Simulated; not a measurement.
# Hf_Si in SiO2 (P3_121), charge +1, part 2 of 2

Wanted: the geometry of Hf_Si at charge +1 in SiO2 (P3_121), and the states that it brings. We take a cell of 72 host atoms with 1 Si taken out and 1 Hf put in.

Plane-wave PAW DFT, r2SCAN; relaxation and single points of a defect supercell at fixed charge in a uniform background.

So far: Set-up; Geometry, r2SCAN.

## 3. Single point on the relaxed structure

Level of this step: plane-wave PAW DFT, r2SCAN; single point of a charged defect supercell on the structure relaxed with r2SCAN; PAW set soft_1.

The relaxed structure is kept and the sampling changed to a 2×2×2 shifted mesh. This run also reports how far each state near the gap is spread, and the spin density at the nuclei.

The sampling is now a 2×2×2 shifted mesh.

File qp1_M1.point/input.yaml:

```yaml
crystal:
  checkpoint: "../qp1_M1.relax.run"
  host: checkpoint
total_charge: 1
basis:
  ecutwfc: 500
  xc_grid: 2
hamiltonian:
  xc: r2scan
  pseudopotentials: { kind: paw, paw: { folder: soft_1 } }
kpoints:
  mp_grid: { grid: [2, 2, 2], shift: [0.5, 0.5, 0.5] }
magnetization:
  spin_polarized: true
  initial_magnetization: 1
  spin_locking: { lock_magnetization: hard }
scf:
  occupations: { method: fermi_dirac, width: 0.01 }
  max_iter: 80
output:
  forces: true
  eigenvalues: true
  charged_corrections:
    epsilon: [2.49, 2.49, 2.52]
    static_epsilon: [4.64, 4.64, 4.86]
    defect_position: [0.265514, 0.265514, 0.5]
  eigenstates: { localisation: true }
  populations: true
  efg: {}
checkpoint:
  read: "../qp1_M1.relax.run"
  write: "../qp1_M1.point.run"
  compress: false
  write_wavefunctions: false
  write_every: 100000
```

Run with:

```sh
$ dft run input.yaml --threads 4 --pin off --max-ram 15073MiB --backend cpu --events-out ev --progress --plain --runs-dir out
```

Numbers of over 12 decimals in the logs are rounded to 6 here.

What it wrote:

```text
[...]
crystal.checkpoint: the structure is that of <dir>, a `relax` run, at its step 13: its result, under r2scan at a charge of 1 e; 72 atoms read, 0 with a starting moment; crystal.structure_sha256 for this input is
Hf: output.efg is read without spin–orbit coupling, which moves field gradients at and beside such atoms by some per cent and up to a factor of two; PAW files take it under magnetization.noncollinear and magnetization.spin_orbit
[...]
Crystal: 72 atoms, lattice volume = 908.797 Å³
Basis set: ecut = 500 eV, 23025 PW (Γ), exchange–correlation on 144×144×160 points (8 copies of the dense FFT grid, shifted against one another)
Bands: 275, of which v1, the nominal top of the filled ones, is band 203 counted from 1 (202 counted from 0)
Symmetry: 1 space group operations
[...]
k-points: 4 of 8 (time reversal used)
[...]
Stability of the state it starts from, as read at its close in the collinear treatment: not read, because the mixer in use, unlike msr1, does not test its closes by its own steps (another_mixer); its run was given moments
Starting moments: Σ|m| = 1 μB on 72 of 72 sites; this step starts from the density that it was given
[...]
SCF iter   1: F=—  HF=-57820.141413 eV  |F-HF|=—  |Δ(HF+E_count)|=         —  Δρ=2.07e-3 (↑4.24e-5 ↓2.07e-3)  dr2=4.96e-2  dr2_τ=7.33e-4  dr2_m=8.94e-3  M=1.000 μB ∫|m|=1.170 μB  β_m=1.20  ethr=1.25e-5  ⟨swp⟩=7.8  Hψ=16114  notcnv=0  defer=2
[...]
spin=Collinear: Kerker preconditioning applied to the charge; magnetization (m = ρ↑ − ρ↓) channel mixes plain (no charge-response kernel on spin).
SCF iter   2: F=—  HF=-57820.139377 eV  |F-HF|=—  |Δ(HF+E_count)|=   2.04e-3  Δρ=8.46e-4 (↑7.00e-4 ↓8.46e-4)  dr2=3.56e-2  dr2_τ=7.11e-5  dr2_m=1.23e-4  M=1.000 μB ∫|m|=1.161 μB  β_m=1.20  ethr=1.22e-5  ⟨swp⟩=2.8  Hψ=3505  notcnv=0  κ⁻¹=1.0e0(r=1)
[...]
SCF iter  22: F=-57820.138741 eV  HF=-57820.138741 eV  |F-HF|=5.11e-9  |Δ(HF+E_count)|=   2.16e-8  Δρ=5.37e-7 (↑3.69e-7 ↓5.37e-7)  dr2=1.14e-8  dr2_τ=8.40e-11  dr2_m=3.17e-10  M=1.000 μB ∫|m|=1.160 μB  ethr=4.93e-12  ⟨swp⟩=2.6  Hψ=4080  notcnv=0
SCF 1 converged in 22 iterations: F = -57820.138741 eV  dr2 = 1.14e-8
[...]
this state was not tested for a lower state beside it, because the mixer in use, unlike msr1, does not test its closes by its own steps (another_mixer; see scf.mixing.algorithm and scf.lower_state_search)
SCF converged after 22 iterations
Magnetization: 1.0000 μB (203.0000 up, 202.0000 down)
Absolute magnetization: 1.1608 μB (∫|ρ↑−ρ↓|, with the PAW one-centre terms)
[...]
Per-site moments (μB) at R_I (Å): [(-0.000597283, 0.666943), (-0.000765692, 0.661355), (-0.000400678, 0.664437), [... 69 left out ...]
Free energy (F): -57820.138741 eV
[...]
Internal energy: -57820.128392 eV  (E = F + TS)
E sigma→0 (E₀):  -57820.133566 eV
Entropy (-TS):   -0.010350 eV (-0.144 meV/atom)
Fermi energy:    2.303848 (↑ 5.764210, ↓ 2.303848) eV
[...]
--- Forces (eV/Å), atoms counted from 1 ---
  atom   1  Si    -0.03113024    -0.02360414    -0.03083389
  atom   2  Si    -0.00237623     0.09461537     0.02279294
  [... 1 atom left out ...]
  atom   4  O      0.02828199    -0.01113913     0.01239329
  [... 4 atoms left out ...]
  atom   9  O     -0.06782533    -0.03068556     0.01332922
  atom  10  Hf     0.04582060    -0.07177871    -0.06366567
  [... 1 atom left out ...]
  atom  12  Si    -0.08444611     0.04932314     0.05172675
  [... 1 atom left out ...]
  atom  14  O     -0.03655076     0.06703092     0.03507401
  [... 1 atom left out ...]
  atom  16  O      0.01784377    -0.02860032    -0.03920189
  [... 13 atoms left out ...]
  atom  30  Si    -0.02875476    -0.04262825     0.05529478
  [... 1 atom left out ...]
  atom  32  O      0.01594943    -0.00898519     0.00194407
  [... 5 atoms left out ...]
  atom  38  Si     0.07679783     0.05160971     0.03949033
  [... 34 atoms left out ...]
  max |Σ_I F_I| component: 1.12e-3 eV/Å
--- PAW observables at the nuclei: V_zz in 10²¹ V/m², potentials from the cell's mean, atoms counted from 1 ---
  [... 2 lines on atoms farther from the defect left out ...]
  atom   2  Si V_zz =    -1.014258   η = 0.1701   by run symmetry: allowed
            electrostatic potential = -1354.692546 V   contact ρ = 12845.576204 e/Å³   contact ρ_s (e/Å³): all electrons -0.040893, valence -0.039936
  [... 2 lines on atoms farther from the defect left out ...]
  atom   4  O  V_zz =    +4.236158   η = 0.1378   by run symmetry: allowed
[...]
atom   9  O  V_zz =    +3.982130   η = 0.4116   by run symmetry: allowed
[...]
atom  10  Hf V_zz =    -9.371203   η = 0.9139   by run symmetry: allowed
[...]
atom  12  Si V_zz =    -0.924666   η = 0.0581   by run symmetry: allowed
[...]
atom  14  O  V_zz =    +4.215444   η = 0.2084   by run symmetry: allowed
[...]
atom  16  O  V_zz =    +4.206040   η = 0.0287   by run symmetry: allowed
[...]
atom  30  Si V_zz =    -0.994327   η = 0.6836   by run symmetry: allowed
[...]
atom  32  O  V_zz =    +8.225944   η = 0.2428   by run symmetry: allowed
[...]
atom  38  Si V_zz =    -1.046898   η = 0.3430   by run symmetry: allowed
[...]
F Makov-Payne    = n/a  (the rows are of the electrons' constant alone; dft place-levels tells what screens the charge)
[...]
--- Band table (eV; the first three rows and the last of 8) ---
[...]
[... further k-points left out ...]
--- Löwdin populations: 72 sites ---
  site symbol       q [e]    m [muB]
     0     Si      2.1891    -0.0042
     1     Si      2.2169    -0.0054
  [... 1 atom left out ...]
     3      O      6.7087     0.0467
  [... 4 atoms left out ...]
     8      O      6.7046     0.0642
     9     Hf     24.3549    -0.0134
  [... 1 atom left out ...]
    11     Si      2.2195    -0.0044
  [... 1 atom left out ...]
    13      O      6.7068     0.0429
  [... 1 atom left out ...]
    15      O      6.7111     0.0442
  [... 13 atoms left out ...]
    29     Si      2.2181    -0.0044
  [... 1 atom left out ...]
    31      O      6.7812     0.0198
  [... 5 atoms left out ...]
    37     Si      2.2176    -0.0065
  [... 34 atoms left out ...]
  spilling = 0.012606 (of n_electrons = 405.000000)
```

It took 7.6 min on 4 threads of Arm Neoverse V1, shared host; peak memory 6.5 GiB; 30 min of CPU time.

The column dr2 measures how far the density is from self-consistency, as an energy; F and HF (Harris–Foulkes) agree once it is small.

Under r2SCAN at a 2×2×2 shifted mesh the largest force component on this structure is 0.12 eV/Å, so it isn't at rest in these settings.

From eigenstates.tsv, first k-point; energies on the run's zero. The participation number counts the atoms that a state is spread over, of 72; bands count from 0.

```csv
spin,band,energy (eV),occupation,participation,largest share on,share
down,196,2.146,1.00,32.4,O72,0.07
down,197,2.194,1.00,37.4,O7,0.05
down,198,2.221,1.00,40.9,O54,0.05
down,199,2.248,1.00,40.3,O22,0.06
down,200,2.268,0.97,38.1,O63,0.06
down,201,2.280,0.92,42.0,O53,0.04
down,202,2.315,0.25,32.1,O9,0.07
down,203,9.663,0.00,9.4,Hf10,0.30
down,204,9.817,0.00,6.9,Hf10,0.36
down,205,9.868,0.00,3.0,Hf10,0.56
down,206,10.365,0.00,14.2,Hf10,0.23
up,197,2.128,1.00,36.2,O16,0.06
up,198,2.150,1.00,38.9,O43,0.05
up,199,2.187,1.00,40.7,O5,0.04
up,200,2.200,1.00,41.4,O24,0.04
up,201,2.216,1.00,41.4,O44,0.05
up,202,2.230,1.00,40.5,O63,0.05
up,203,9.651,0.00,9.3,Hf10,0.30
up,204,9.805,0.00,7.0,Hf10,0.36
up,205,9.859,0.00,2.9,Hf10,0.57
up,206,10.355,0.00,14.7,Hf10,0.23
up,207,10.406,0.00,31.9,Hf10,0.12
```

Valence electrons by atom (Löwdin), nearest atoms first, with the excess over far atoms of the same element, which can also hold differences between inequivalent host sites (the log counts sites from 0):

| atom | distance from the centre (Å) | electrons | excess |
| --- | --- | --- | --- |
| Hf10 | 0.18 | 24.355 | - |
| O4 | 1.81 | 6.709 | -0.068 |
| O16 | 1.85 | 6.711 | -0.066 |
| O14 | 2.03 | 6.707 | -0.070 |
| O9 | 2.03 | 6.705 | -0.072 |
| Si2 | 3.15 | 2.217 | 0.026 |
| Si12 | 3.17 | 2.219 | 0.028 |
| Si38 | 3.30 | 2.218 | 0.026 |

The largest moments in the atoms' spheres: O9 0.05, O42 0.03, O4 0.03, O16 0.03, O14 0.03, O45 0.03 μB.

Contact couplings A = (2/3) μ0 ge μB gN μN ρs / (2S h), for each element's most abundant magnetic isotope:

```
atom  isotope  distance from the centre (Å)  contact spin density (e/Å³)  A (MHz)
Si38     29Si                          3.30                      -0.0514      6.8
 Si2     29Si                          3.15                      -0.0409      5.4
Si57     29Si                          5.49                      -0.0373      4.9
Si12     29Si                          3.17                      -0.0363      4.8
  O9      17O                          2.03                       0.0526     -4.7
Si30     29Si                          3.31                      -0.0357      4.7
Si65     29Si                          5.49                      -0.0346      4.6
 Si1     29Si                          5.41                      -0.0339      4.5
Si21     29Si                          4.38                      -0.0314      4.1
  O4      17O                          1.81                       0.0443     -4.0
```

## 4. What came out

* charge: +1
* total moment: 1.00 μB, locked in the input
* energy gained in the first finished relaxation of this state as set up: 14.66 eV, from the randomly displaced start
* largest displacement from the ideal sites: 0.44 Å
* neighbours of Hf10: O 1.92, O 1.93, O 1.93, O 1.93, Si 3.24, Si 3.24, Si 3.26, Si 3.26 Å
* move of Hf10 off its site: 0.19 Å
* states at the filling edge: filled in part
* largest moment in an atom's sphere: 0.05 μB on O9

At charge +1 the cell relaxes by 14.66 eV from its start (a figure that depends in part on that start) in its first finished relaxation; after the last one (r2SCAN) atoms stand up to 0.44 Å from the ideal sites. The energy fell by 14.658 eV from the randomly displaced start; against the sites as typed, O9 ends farthest off, by 0.44 Å, once the mean shift is taken out. Under r2SCAN at a 2×2×2 shifted mesh, some levels at the filling edge are filled in part, under a smearing of 0.01 eV. Under r2SCAN the spin or a carrier reads as spread out; as far as it is, those hyperfine couplings shrink as the cell grows and aren't those of a centre alone. Keep in mind: r2SCAN makes the gap too small and tends to spread out bound carriers; spin–orbit coupling, which can matter with heavy atoms, is left out; force components of up to 0.12 eV/Å remain in a run at the final settings.

[Logs are printed without paths, hosts, clocks, repeated set-up lines and the standing remarks that a program may print on its own settings, such as how far it seeks lower states.]

[Hosts, paths, dates, database ids (printed as entryN), source tags and the programs' standing remarks are cut or masked in the printed files.]

[A defect's name tells the site on which it was built; relaxed atoms can leave that site.]

[For some hosts the program warned that the k-mesh of the response run may be too coarse for force constants and the static dielectric constant; such warnings are not shown here.]
